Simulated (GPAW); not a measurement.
# Optical spectrum of CsPbCl3, level by level, part 2 of 2

Aim: to see which settings the spectrum of CsPbCl3 depends on, and what each costs.

GPAW 26.7.0; DFT, RPBE, plane-wave PAW (GPAW data sets), scalar-relativistic, RPA, optical limit.

So far, electronic dielectric constant ε∞, mean over x, y and z (by symmetry where fewer were run): step 4 (dielectric function, RPA) 3.74.

### 6. Long-range kernel, α = 0.8 with scissors of 1.5 eV (continued)

Level of this step: DFT, RPBE, plane-wave PAW (GPAW data sets), scalar-relativistic, linear-response TDDFT with the long-range kernel, α = 0.8, optical limit (GPAW).

The Im ε has structure finer than the step of the table below, so its rows give means over 1 eV, whole bins alone (the curve runs from 0 to 21.1 eV). Peaks (eV: height): base run 2.5: 2.47, 3.1: 3.88, 3.7: 4.43, 4.5: 3.41, 5.8: 3.14, 8.1: 2.11, 11.4: 2.01; long-range kernel, α = 0.8 with scissors of 1.5 eV 4.0: 3.83, 4.6: 6.05, 5.2: 6.13, 5.8: 4.47, 9.6: 2.27, 12.8: 2.07, 17.3: 1.83.

The runs together. Im ε against photon energy; means over each step:

```
photon energy (eV)  base run  long-range kernel, α = 0.8 with scissors of 1.5 eV
                 1    0.0406                                              0.0147
                 2     0.533                                              0.0411
                 3      1.98                                               0.310
                 4      2.79                                                1.80
                 5      2.68                                                3.98
                 6      2.31                                                3.15
                 7      1.78                                                2.91
                 8      1.66                                                1.94
                 9      1.64                                                1.60
                10     0.952                                                1.96
                11      1.40                                                1.20
                12      1.23                                                1.10
                13      1.23                                                1.55
                14      1.22                                                1.19
                15      1.21                                                1.39
                16      1.37                                                1.15
                17      1.03                                                1.47
                18     0.846                                                1.00
                19     0.784                                               0.931
                20     0.605                                               0.825
```

ε∞ goes from 3.74 to 3.54 and the main peak goes from 3.71 to 5.17 eV, at about the same cost with the bands' step included (this step alone took 24 s, against 24 s). Kernel and scissors change together here, so their effects are mixed.

### 7. Broadening, 0.5 eV

The broadening is typed; it stands in for lifetimes and for the finite mesh, and it sets peak heights.

This step: DFT, RPBE, plane-wave PAW (GPAW data sets), scalar-relativistic, RPA, optical limit (GPAW 26.7.0).

File df.py:

```python
from gpaw.response.df import DielectricFunction

df = DielectricFunction('full.gpw', frequencies={'type': 'nonlinear', 'domega0': 0.03, 'omega2': 8},
                        ecut=50,
                        eta=0.5,
                        nbands=78,
                        txt='df.txt')
for direction in ['x']:
    df.get_dielectric_function(xc='RPA', direction=direction, filename=f'df_{direction}.csv')
```

The run is started by

```console
> OMP_NUM_THREADS=1 python df.py
```

Numbers of over 12 decimals in the logs are rounded to 6 here.

What it wrote:

```text
Using integrator: PointIntegrator
NonLinearFrequencyDescriptor(from 0.000 to 46.201 eV, 455 points)
Nonperiodic BCs:  [False False False]
Using integrator: PointIntegrator
NonLinearFrequencyDescriptor(from 0.000 to 46.201 eV, 455 points)
Nonperiodic BCs:  [False False False]

Calculating chi0 body with:
    Ground state adapter containing:
    Number of spins: 1
    Number of kpoints: 216
    Number of irreducible kpoints: 20
    Number of completely occupied states: 22
    Number of partially occupied states: 22

    Linear response parametrization:
    q_c: [0.0, 0.0, 0.0]
[...]
Calculating chi0 optical extensions with:
    Ground state adapter containing:
    Number of spins: 1
    Number of kpoints: 216
    Number of irreducible kpoints: 20
    Number of completely occupied states: 22
    Number of partially occupied states: 22

    Linear response parametrization:
    Number of frequency points: 455
    Planewave cutoff: 50.0
    Number of bands: 78
    Number of planewaves: 147
    Broadening (eta): 0.5
Integrating chi0 head and wings.

Symmetries of q_c:
    Direct symmetries (Uq -> q): 48
    Indirect symmetries (TUq -> q): 0
In total 48 allowed symmetries.

20 groups of equivalent kpoints. 90.740741% reduction.

Integral kind: spectral function wings
```

It took 24 s on 1 thread of Arm Neoverse V2, shared host; peak memory 0.74 GiB.

This step gave:

- electronic dielectric constant ε∞, mean over x, y and z (by symmetry where fewer were run): 3.711
- main peak of Im epsilon, first axis: 4.550 eV

The Im ε has structure finer than the step of the table below, so its rows give means over 1 eV, whole bins alone (the curve runs from 0 to 21.1 eV). Peaks (eV: height): base run 2.5: 2.47, 3.1: 3.88, 3.7: 4.43, 4.5: 3.41, 5.8: 3.14, 8.1: 2.11, 11.4: 2.01; broadening, 0.5 eV 4.6: 2.42.

The runs together. Im ε against photon energy; means over each step:

```
photon energy (eV)  base run  broadening, 0.5 eV
                 1    0.0406               0.177
                 2     0.533               0.709
                 3      1.98                1.72
                 4      2.79                2.33
                 5      2.68                2.38
                 6      2.31                2.12
                 7      1.78                1.73
                 8      1.66                1.63
                 9      1.64                1.51
                10     0.952                1.14
                11      1.40                1.27
                12      1.23                1.24
                13      1.23                1.21
                14      1.22                1.20
                15      1.21                1.20
                16      1.37                1.21
                17      1.03                1.01
                18     0.846               0.872
                19     0.784               0.769
                20     0.605               0.645
```

ε∞ goes from 3.74 to 3.71 and the main peak, at 3.71 eV before, now lies at 4.55 eV, at about the same cost with the bands' step included (this step alone took 24 s, against 24 s).

### 8. Cost and result

Times include the step that made the bands; memory is that of the last step alone.

Times are for 1 thread of Arm Neoverse V2, shared host. The runs compared:

```
no.                                                 run  main peak of Im epsilon, first axis (eV)  electronic dielectric constant ε∞, mean over x, y and z (by symmetry where fewer were run)     time  memory (GiB)
  1                            dielectric function, RPA                                     3.712                                                                                       3.744  3.3 min          0.74
  2                                         fewer bands                                     3.713                                                                                       3.698  3.1 min          0.69
  3  long-range kernel, α = 0.8 with scissors of 1.5 eV                                     5.175                                                                                       3.539  3.3 min          0.74
  4                                  broadening, 0.5 eV                                     4.550                                                                                       3.711  3.3 min          0.74
```

### 9. Outcome

| Item | Value |
| --- | --- |
| electronic dielectric constant ε∞, mean over x, y and z (by symmetry where fewer were run) (RPA) | 3.74 |
| main peak of Im epsilon, first axis | 3.71 eV |

ε∞ moves most in “long-range kernel, α = 0.8 with scissors of 1.5 eV” (-5 %) and “fewer bands” (-1 %). It changes by under 1 % in “broadening, 0.5 eV”. On the mesh the gap is 1.99 eV and the least direct gap 1.99 eV. In the base spectrum excitons and phonon-assisted transitions are missing; RPBE gaps are as a rule too small, which pulls the onset down and ε∞ up, while the missing spin-orbit coupling works the other way with such heavy atoms. Long-range and bootstrap kernels model the attraction of electron and hole only roughly. Spin-orbit coupling is left out although heavy atoms are present. The sum runs over mesh points, so small or evenly spaced maxima can still be ripples of the mesh. The curves end at 21 eV, about where the summed bands run out.

[Machine, clock and banner lines and Python warnings are left out of the logs.]

[Logs are printed without paths, hosts, clocks, repeated set-up lines and the standing remarks that a program may print on its own settings, such as how far it seeks lower states.]

[Hosts, paths, dates, database ids (printed as entryN), source tags and the programs' standing remarks are cut or masked in the printed files.]
